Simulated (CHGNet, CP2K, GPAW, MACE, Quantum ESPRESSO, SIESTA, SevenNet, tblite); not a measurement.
# CP2K on BPO4 (I-4) (96 atoms): settings against a plane-wave reference, part 2 of 2

Aim: run BPO4 (I-4) (96 atoms) in CP2K and see how near its forces come to a plane-wave reference.

Program: CP2K 2026.2; the method stands at each step. Banners, paths, timers and routine set-up lines are dropped from the logs unmarked, and long logs keep their key lines alone; longer cuts are marked.

So far. Step 2 (PBE, DZVP-MOLOPT-SR, 600/50 Ry, diagonalisation): Forces lie 11 % from the reference's. Step 3 (GFN1-xTB, OT DIIS): Against the first run (11 %), the force difference from the reference is 20 % (42 SCF steps against 14); the model has changed, so this is no error of the program alone.

The database entry behind the starting cell is an old determination (1934), so it need not match the best structure at ambient conditions.

## (4) PBE, SZV-MOLOPT-SR, 600/50 Ry, OT CG

Method: Kohn-Sham DFT, PBE, GTH-PBE pseudopotentials, Gaussian and plane waves, SZV-MOLOPT-SR-GTH, orbital transformation.

input.inp reads:

```
&GLOBAL
  PROJECT cell
  RUN_TYPE ENERGY_FORCE
  PRINT_LEVEL LOW
&END GLOBAL
&FORCE_EVAL
  METHOD QS
  STRESS_TENSOR ANALYTICAL
  &DFT
    BASIS_SET_FILE_NAME BASIS_MOLOPT
    POTENTIAL_FILE_NAME GTH_POTENTIALS
    &MGRID
      CUTOFF 600
      REL_CUTOFF 50
      NGRIDS 5
    &END MGRID
    &QS
      EPS_DEFAULT 1.0E-12
    &END QS
    &SCF
      SCF_GUESS ATOMIC
      EPS_SCF 1.0E-06
      MAX_SCF 30
      &OT
        MINIMIZER CG
        PRECONDITIONER FULL_ALL
        ENERGY_GAP 0.001
      &END OT
      &OUTER_SCF
        EPS_SCF 1.0E-06
        MAX_SCF 8
      &END OUTER_SCF
      &PRINT
        &RESTART OFF
        &END RESTART
      &END PRINT
    &END SCF
    &XC
      &XC_FUNCTIONAL PBE
      &END XC_FUNCTIONAL
    &END XC
    &PRINT
      &MULLIKEN ON
      &END MULLIKEN
      &HIRSHFELD ON
        SHAPE_FUNCTION DENSITY
      &END HIRSHFELD
      &MO_CUBES
        NHOMO 1
        NLUMO 4
        WRITE_CUBE F
      &END MO_CUBES
    &END PRINT
  &END DFT
  &SUBSYS
    &CELL
      A 8.66400 0.00000 0.00000
      B 0.00000 8.66400 0.00000
      C 0.00000 0.00000 13.28000
    &END CELL
    &COORD
[... 96 atom lines left out: the same atoms as in the first run ...]
    &END COORD
    &KIND B
      BASIS_SET SZV-MOLOPT-SR-GTH-q3
      POTENTIAL GTH-PBE-q3
    &END KIND
    &KIND P
      BASIS_SET SZV-MOLOPT-SR-GTH-q5
      POTENTIAL GTH-PBE-q5
    &END KIND
    &KIND O
      BASIS_SET SZV-MOLOPT-SR-GTH-q6
      POTENTIAL GTH-PBE-q6
    &END KIND
  &END SUBSYS
  &PRINT
    &FORCES ON
    &END FORCES
    &STRESS_TENSOR ON
    &END STRESS_TENSOR
  &END PRINT
&END FORCE_EVAL
```

Run with:

```sh
> OMP_NUM_THREADS=2 cp2k.psmp -i input.inp > output.txt
```

Numbers of over 12 decimals in the logs are rounded to 6 here.

Log:

```text
CP2K| version string:                                       CP2K version 2026.2
 CP2K| Input file name                                                 input.inp
 GLOBAL| Basis set file name                                        BASIS_MOLOPT
 GLOBAL| Potential file name                                      GTH_POTENTIALS
 GLOBAL| Run type                                                   ENERGY_FORCE
 GLOBAL| Total number of message passing processes                             1
 GLOBAL| Number of threads for this process                                    2
[... lines left out ...]
 Number of electrons:                                                        512
[... lines left out ...]
  Step     Update method    Convergence         Total energy    Change
[... lines left out ...]
  Total energy:                                             -1171.076402
[... lines left out ...]
  Step     Update method    Convergence         Total energy    Change
[... lines left out ...]
  *** SCF run converged in     5 steps ***
[... lines left out ...]
  Total energy:                                             -1171.077257
[... lines left out ...]
  outer SCF loop converged in   2 iterations or   68 steps
[... lines left out ...]
 Fermi Energy [eV] :    3.480443
  Using OT eigensolver for additional unoccupied orbitals spin            1
  Lowest Eigenvalues of the unoccupied subspace spin            1
 OT| Eigensolver reached convergence in 73 iterations
       0.39525664      0.41691163      0.41763808      0.42023528
 HOMO - LUMO gap [eV] :    7.275037
 ENERGY| Total FORCE_EVAL ( QS ) energy [hartree]          -1171.077257
 FORCES| Atomic forces [hartree/bohr]
 FORCES|   Atom     x               y               z               |f|
 FORCES|      1 -2.04094522E-02  1.21323438E-03 -1.15422219E-02   2.34785128E-02
 FORCES|      2 -2.87320330E-02  4.10870157E-02  6.87989845E-02   8.51291539E-02
 FORCES|      3 -4.38845089E-02 -2.00396657E-02  1.55188800E-02   5.06781409E-02
[...]
FORCES|     95  5.85393231E-02 -6.93602490E-02 -4.10854433E-02   9.96278583E-02
 FORCES|     96 -1.74916757E-02  5.78667782E-02 -6.57707719E-03   6.08093799E-02
 FORCES| Sum    -3.61912820E-03 -6.62082863E-03 -1.12839528E-02
 FORCES| Total atomic force                                       1.35742790E-02
 STRESS| Analytical stress tensor [bar]
 STRESS|                        x                   y                   z
 STRESS|      x        5.73083925269E+05  -7.46929749182E+03   5.47943783027E+03
 STRESS|      y       -7.46929749182E+03   5.63596575658E+05   2.59298215567E+04
 STRESS|      z        5.47943783027E+03   2.59298215567E+04   5.21939925853E+05
 STRESS| 1/3 Trace                                             5.52873475593E+05
```

Numbers from this run, and their distance from the reference:

```
r.m.s. force component                           : 2.897 eV/Å
r.m.s. difference of force components            : 2548 meV/Å
longest difference of force vectors              : 7949 meV/Å
force difference over r.m.s. force               : 196.8 %
slope of forces against the reference's          : 1.067
correlation of force components                  : 0.4768
gap (highest filled to lowest empty level) : 7.275 eV
gap difference                                   : 0.1068 eV
pressure                                         : 55.29 GPa
pressure difference                              : 45.67 GPa
```

This is a coarse setting, run to see what it loses.

Against the first run (11 %), the force difference from the reference is 197 % (68 SCF steps against 14).

The difference per atom is largest on O (5.3 eV/Å on average, against 1.00 on P). The forces add up to 0.70 eV/Å instead of zero, usually a sign of too coarse a grid.

## (5) The ladder

Differences are against the plane-wave reference, forces as r.m.s. over components; share is that over the reference's r.m.s. force, slope the least-squares factor from reference forces to these. Total energies of different programs have different zeros and aren't compared.

```
                                                 run  Δ force, r.m.s. (meV/Å)  share (%)  slope  Δ pressure (GPa)  Δ gap (eV)  cores  CPU time  memory (GiB)
                                           reference                        -          -      -                 -           -      4    19 min           3.1
CP2K PBE, DZVP-MOLOPT-SR, 600/50 Ry, diagonalisation                      144       11.1  1.028             0.903       0.209      4         -             -
                              CP2K GFN1-xTB, OT DIIS                      260       20.1  0.911             0.440           -      1         -             -
  CP2K PBE, SZV-MOLOPT-SR, 600/50 Ry, OT CG (coarse)                     2548        197  1.067              45.7       0.107      2         -             -
```

Rows marked coarse were listed beforehand as settings not expected to be converged; some can still land near the reference.

CPU time is summed over cores on a shared host, where runs went side by side, so it is rough. Memory under MPI is the largest rank's times the ranks.

Mean charges by element (e), by run and scheme:

```
                                                 run     scheme      B      P      O
CP2K PBE, DZVP-MOLOPT-SR, 600/50 Ry, diagonalisation   Mulliken  +0.22  +0.85  -0.27
CP2K PBE, DZVP-MOLOPT-SR, 600/50 Ry, diagonalisation  Hirshfeld  +0.23  +0.56  -0.20
                              CP2K GFN1-xTB, OT DIIS   Mulliken  +0.87  +0.53  -0.35
```

A second geometry, displaced anew (every atom was moved at random, 0.08 Å r.m.s. a Cartesian component), gives an energy difference that all programs can be tested on. The reference puts it at 376.9 meV/atom.

```
                                                 run  energy less the first geometry's (meV/atom)  error (meV/atom)  force share at the second geometry (%)
CP2K PBE, DZVP-MOLOPT-SR, 600/50 Ry, diagonalisation                                        373.9             -2.93                                    3.84
           CP2K PBE, SZV-MOLOPT-SR, 600/50 Ry, OT CG                                        485.4               109                                    56.7
```

## (6) What came out

```yaml
nearest_in_forces: CP2K PBE, DZVP-MOLOPT-SR, 600/50 Ry, diagonalisation, 11 %
```

What this shows: The PBE run in local orbitals, coarse settings apart, differs by 11 % (CP2K PBE, DZVP-MOLOPT-SR, 600/50 Ry, diagonalisation); basis, grid and potentials can all enter. Tight binding differs by 20 % (CP2K GFN1-xTB, OT DIIS); it is another model, with fitted parameters of its own, and the xTB methods hold dispersion. Runs with settings chosen to be coarse differ by 197 % (CP2K PBE, SZV-MOLOPT-SR, 600/50 Ry, OT CG), their programs' other errors included. Of the electronic-structure runs, CP2K PBE, DZVP-MOLOPT-SR, 600/50 Ry, diagonalisation comes nearest, at 11 %. At the same functional, gaps differ from the reference's 7.17 eV by between +0.11 and +0.21 eV. These are spacings on the run's k-points, which needn't hold the band edges. In pressure, CP2K PBE, SZV-MOLOPT-SR, 600/50 Ry, OT CG misses by +45.7 GPa, at the same functional. Charges hang on model, scheme and program or settings: among these rows the mean for B runs from +0.22 to +0.87 e. The energy difference between the two geometries, 377 meV/atom in the reference, is met best by CP2K PBE, DZVP-MOLOPT-SR, 600/50 Ry, diagonalisation (-2.93) and worst by CP2K PBE, SZV-MOLOPT-SR, 600/50 Ry, OT CG (coarse) (+109). Periodic xTB results under one method name differ between programs and library versions. The reference's pressure holds the uncorrected Pulay stress of its 60 Ry basis, so small pressure differences, and their order, may be the reference's own error. In our tests on small cells the SSSP efficiency potentials stood apart from two norm-conserving sets, for C–F bonds most and for P–O bonds less, so differences between them and other runs here needn't be the other run's error. The published positions, changed by the recipe (random displacements or longer bonds to H), lie far from the minimum at this level of theory. The reference's pressure of 9.6 GPa belongs to a cell and atoms that aren't relaxed at this level. The electronic-structure runs sample only Γ, in a cell whose shortest periodic width is 9 Å.

[Also dropped from logs without a mark: logging warnings of Python, and SIESTA's first energy breakdown and zero terms.]

[Logs are printed without paths, hosts, clocks, repeated set-up lines and the standing remarks that a program may print on its own settings, such as how far it seeks lower states.]

[Hosts, paths, dates, database ids (printed as entryN), source tags and the programs' standing remarks are cut or masked in the printed files.]

[This study's Quantum ESPRESSO runs used version 7.5.]
